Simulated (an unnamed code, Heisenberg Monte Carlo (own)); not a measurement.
# From J_ij to an ordering temperature, by hand: EuS

Given the computed couplings of EuS, work out by hand what they imply, and check the program's own numbers.

Main program and level: unnamed code; PBEsol with U = 6 eV on Eu f; plane-wave spin-polarised DFT, collinear, default PAW files, exchange couplings from one run's states.

**What experiment says.**

“Crystal-field mediated electronic transitions of EuS up to 35 GPa” (2022, pmc:8786971) quotes from earlier work for EuS, NaCl-type (B1) (quoted from earlier work): ordering temperature (Curie temperature) 16.2 K [Literature value quoted in the introduction; the same 16.2 K is also printed for EuSe and …].

The database entry behind the starting cell differs from later determinations by our own check (0.1 to 0.3 % short, probably kX units), so it need not match the best structure at ambient conditions.

In doubt: couplings from runs with rigid moments are approximate, which bears on exchange couplings and what follows from them.

## Step 1: Set-up

It takes space group Fm-3m (No. 225, cubic). The conventional cell has a = 5.957 Å, b = 5.957 Å, c = 5.957 Å, α = 90.00°, β = 90.00°, γ = 90.00°. Nearest to Eu lie 6 S at 2.98 Å. Nearest to S lie 6 Eu at 2.98 Å. Farther neighbours and most contacts between anions are not listed.

## Step 2: What the run gave

The input, input.yaml:

```yaml
crystal:
  lattice:
    - [0.0, 2.9785, 2.9785]
    - [2.9785, 0.0, 2.9785]
    - [2.9785, 2.9785, 0.0]
  atoms:
    - { symbol: Eu, position: [0.0, 0.0, 0.0], spin: 6.9 }
    - { symbol: S, position: [0.5, 0.5, 0.5] }
magnetization:
  spin_polarized: true
kpoints:
  mp_grid: { grid: [10, 10, 10] }
  band_path:
    path:
      - [0.0, 0.0, 0.0]
      - [0.5, 0.0, 0.5]
      - [0.625, 0.25, 0.625]
      - [0.375, 0.375, 0.75]
      - [0.0, 0.0, 0.0]
      - [0.5, 0.5, 0.5]
      - [0.5, 0.25, 0.75]
    npoints: 11
hamiltonian:
  xc: pbesol
  hubbard: { sites: [{ species: Eu, l: f, u_eff: 6.0 }] }
scf:
  occupations: { method: fermi_dirac, width: 0.02 }
  lower_state_search: "off"
output:
  write_bands: true
  eigenstates:
    nscf_kmesh: { grid: [10, 10, 10] }
    top_band: c36
    exchange_couplings: { magnetic: [{ species: Eu }] }
checkpoint:
  read: ground.run
```

Command:

```console
dft run input.yaml --threads 4 --pin off --max-ram 8192MiB --backend cpu --events-out ev --progress --plain --runs-dir out
```

Numbers of over 12 decimals in the logs are rounded to 6 here.

Log:

```text
[...]
k-point 0 ↑: bands = [... 8 lower, 7.6166, 7.8255, 7.8255, 7.8255, 8.8498, 8.8498, 8.8498, 11.0207, ... 3 higher]
  k-point 1 ↑: bands = [... 8 lower, 7.6248, 7.8091, 7.8091, 7.8261, 8.5448, 8.6559, 8.6559, 11.3148, ... 3 higher]
  k-point 2 ↑: bands = [... 8 lower, 7.6445, 7.7691, 7.7691, 7.8274, 8.1524, 8.2894, 8.2894, 11.5294, ... 3 higher]
  k-point 46 ↓: bands = [... 8 lower, 11.7734, 13.4244, 14.5182, 15.2739, 16.3859, 17.2947, 17.9988, 18.1362, ... 3 higher]
Occupation matrices written to <dir>
[key lines of the parts left out:]
SCF converged after 2 iterations
Magnetization: 7.0000 μB (15.0000 up, 8.0000 down)
Free energy (F): -9553.428642 eV
Fermi energy:    9.137560 eV
```

Elapsed: 56 s, on 4 threads of Arm Neoverse V2, shared host; peak memory 2.2 GiB.

This run about the ferromagnetic state, at constrained moments, gave the couplings below. The convention is E = −Σ J_ij e_i·e_j over ordered pairs of unit vectors, so every pair counts twice and J > 0 favours parallel moments. The Eu atoms that carry the moments see the same couplings, so one of them stands for all; s is +1 for neighbours whose moment is parallel in this state and −1 for opposed ones.

```
distance (Å)  neighbours z   s  J (meV)
        4.21            12  +1    0.536
        5.96             6  +1   -0.112
        7.30            24  +1  0.00244
```

Shells beyond 7.30 Å are left out: from this cut on the running sum stays, over the next shells, within 2.5 % of the sum out to 11.1 Å, so closeness to the program's value is partly built in; the exercise shows the formula.

## Step 3: Mean-field temperature

Replace the neighbours of one spin by their thermal mean, ⟨e_j⟩ = s_j m ẑ. Since each pair enters the energy twice, the spin feels E = −h e_z with h = 2 J₀ m and J₀ = Σ z s J. A classical unit vector in this field has m = L(h/k_BT), and the Langevin function starts as L(x) ≈ x/3. A solution with m ≠ 0 first appears where 2 J₀/(3 k_BT) = 1.

| distance (Å) | z × s × J | term (meV) | running J₀ (meV) | 2 J₀/3k_B (K) |
| --- | --- | --- | --- | --- |
| 4.21 | 12 × (+1) × (0.536) | 6.43 | 6.43 | 49.8 |
| 5.96 | 6 × (+1) × (-0.112) | -0.672 | 5.76 | 44.6 |
| 7.30 | 24 × (+1) × (0.00244) | 0.0586 | 5.82 | 45.0 |

With k_B = 0.08617 meV/K: T = 2 × 5.819 / (3 × 0.08617) = 45.0 K. The program, summing all shells, gives 45.9 K.

## Step 4: Spin waves

A small precession e_i ∝ exp(iq·R_i) about the ferromagnet obeys ħω(q) = (2g/μ)[J(0) − J(q)], without damping, with g = 2, μ = 6.996 the moment in Bohr magnetons that a rotation carries, and J(q) = Σ J cos(q·R). At the point X, q = (0.500, 0.000, 0.500) in fractions of the reciprocal vectors:

| distance (Å) | z | Σ cos(q·R) | (z − Σ cos) × J (meV) |
| --- | --- | --- | --- |
| 4.21 | 12 | -4.00 | 8.58 |
| 5.96 | 6 | 6.00 | 0 |
| 7.30 | 24 | -8.00 | 0.0781 |

The sum is 8.65 meV, so ħω = 4 × 8.654 / 6.996 = 4.95 meV. The program's branch has 4.98 meV there.

## Step 5: Spin-wave stiffness

For small q, 1 − cos(q·R) ≈ (q·R)²/2, and the mean over directions gives q²R²/6. So ħω = D q² with D = (4/μ) Σ z J R²/6 = 8.90 meV Å² from the listed shells; the program's fit gives 9.59 meV Å². The weight R² lets far shells count more here than in J₀, so the short table is less accurate for D.

## Step 6: Energies of other orders

The energy of a collinear order is −Σ z s J a spin, with the signs s of that order. Summed by program over every pair out to 11.1 Å, against the free energies of self-consistent runs at a smearing of 0.02 eV (meV a magnetic atom, above «ferro +»; q in fractions of the reciprocal vectors of the smallest cell):

| typed order | from the couplings | self-consistent | largest moment (μB) |
| --- | --- | --- | --- |
| antiferro q=(0,0,1/2) +− | 5.18 | 4.81 | 6.86 |
| antiferro q=(0,1/2,1/2) +− | 8.71 | 7.98 | 6.85 |

## Step 7: Summary of results

| Property | Result |
| --- | --- |
| J₀ from the table | 5.82 meV |
| mean-field temperature by hand | 45.0 K |
| mean-field temperature of the program | 45.9 K |
| magnon at X, by hand and by the program | 4.95 and 4.98 meV |
| spin-wave stiffness, by hand and by the program | 8.90 and 9.59 meV Å² |

**Reading.** The table gives J₀ = 5.82 meV and a mean-field temperature of 45.0 K, 1.9 % from the program's value. Summed by distance, the neighbours at 4.21 Å support the order most, with 6.43 meV. The negative terms, 1 of 3, work against the order and lower J₀ by 0.672 meV together. The couplings miss the energies of the other orders by up to 9 %; leaving out the last 1 Å of pairs moves the sums by under 0.01 meV. Fluctuations lower the estimate: 33.3 K by Tyablikov, 33.5 K by Monte Carlo (own code), smoothed heat-capacity peak and 36.6 K by its susceptibility peak, against 45.9 K in mean field. Possible causes of the miss against experiment: the U used is a customary value (see the range over U); the sums over empty bands are not converged.

What this leaves open: The temperatures are classical; the common factor (S+1)/S = 1.3 would raise each of them and widen every miss. On simple test lattices, Monte Carlo cells of this size put the heat-capacity peak about 5 % under the transition. In sibling runs with other settings (the Hubbard U, the kind of rotation, the functional and Hund's J; 1 of 6 at rigid moments) the mean-field temperature, where this order stays the lowest by its couplings, runs from 28.2 to 86.3 K; it is not, or not firmly, in 1 (U = 0). This exercise is set only for crystals whose listed pairs give the program's mean-field value within 4 %, so that agreement is no test of the method. Temperatures are for classical spins of fixed length. Couplings of f moments are uncertain: rigid ones can be several times the constrained ones, and both can miss. Leaving out the upper third of the empty bands moves the rigid couplings of this run by 18 % of the largest, so the sums are far from converged. The cell is a database entry; whether it is the phase that this substance takes at low temperature was not checked, so the results belong to this structure alone. Left out of this account: 1 Monte Carlo run that failed a check (kept pairs that miss the full mean field or do not join the spins in all directions, a cold end out of equilibrium, or a doubtful anisotropy). The program's own search for lower states was off in the run that this rests on. The 4f shell is half filled, so it carries no orbital moment to first order.

Comparison with the measured values:

| quantity | measured | mean field, by hand | Tyablikov | Monte Carlo (own code), smoothed heat-capacity peak | its susceptibility peak |
| --- | --- | --- | --- | --- | --- |
| ordering temperature (K) | 16.2 | 45.0 (+177.9 %) | 33.3 (+105.8 %) | 33.5 (+107.0 %) | 36.6 (+126.2 %) |

Measured values from pmc:8786971 (2022).

How well it matches: For the ordering temperature, of the levels listed nearest comes Tyablikov (+105.8 %) and farthest mean field, by hand (+177.9 %). No cell relaxation is part of this session. Limits of convergence are named above.

[Logs and program files are shortened in this print: banners, set-up blocks, solver, clock and traceback lines can be left out without a mark of their own.]

[Logs are printed without paths, hosts, clocks, repeated set-up lines and the standing remarks that a program may print on its own settings, such as how far it seeks lower states.]

[Hosts, paths, dates, database ids (printed as entryN), source tags and the programs' standing remarks are cut or masked in the printed files.]

[Where a cell is said to come from a database of computed structures, the database is the Materials Project.]
